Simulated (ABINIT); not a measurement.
Planning a run of ABINIT 10.8.3 on TaNbAg2O6 (P4/mmm). The input:

```
acell 3*1.0 Angstrom
rprim 
  4.008597000000 0.000000000000 0.000000000000
  0.000000000000 4.008597000000 0.000000000000
  0.000000000000 0.000000000000 8.022233000000
ntypat 4
znucl 73 41 47 8
natom 10
typat 1 2 3 3 4 4 4 4 4 4
xred 
  0.500000000000 0.500000000000 0.500000000000
  0.500000000000 0.500000000000 0.000000000000
  0.000000000000 0.000000000000 0.750000000000
  0.000000000000 0.000000000000 0.250000000000
  0.500000000000 0.000000000000 0.000000000000
  0.500000000000 0.000000000000 0.500000000000
  0.500000000000 0.500000000000 0.748523000000
  0.500000000000 0.500000000000 0.251477000000
  0.000000000000 0.500000000000 0.000000000000
  0.000000000000 0.500000000000 0.500000000000
pp_dirpath "pseudos"
pseudos "Ta.upf, Nb.upf, Ag.upf, O.upf"
ecut 39
ngkpt 2 2 1
nshiftk 1
shiftk 0 0 0
kptopt 1
chksymbreak 0
iscf -2
irdden 1
istwfk *1
nband 283
nbdbuf 24
tolwfr 1e-09
nstep 60
prtvol 0
indata_prefix "in"
outdata_prefix "out"
tmpdata_prefix "tmp"
```

```sh
OMP_NUM_THREADS=1 mpirun -n 4 abinit run.abi > log
```

**Question.** How long will it take on 4 MPI ranks of Arm Neoverse N1, shared host, and how much memory?

It took 5.4 min; on shared hardware allow 2.7 min to 11 min. Peak host memory was 0.49 GiB.

[Paths, hosts, dates, memory and timing lines, banners, echoed tables and standing remarks are left out of the program output.]

[Logs are printed without paths, hosts, clocks, repeated set-up lines and the standing remarks that a program may print on its own settings, such as how far it seeks lower states.]

[Runs of the session that timed out or met a known fault of the program may be left out.]

[Hosts, paths, dates, database ids (printed as entryN), source tags and the programs' standing remarks are cut or masked in the printed files.]

[G0W0 gaps are taken among the corrected bands and points alone; a level outside them can change the order at an edge.]

[Where the unnamed code stands beside ABINIT at settings called matched, ABINIT's density can come from a denser mesh and the files from another edition; pairs whose starting gaps differed by over 0.03 eV were left out, so agreement reads better than it is.]
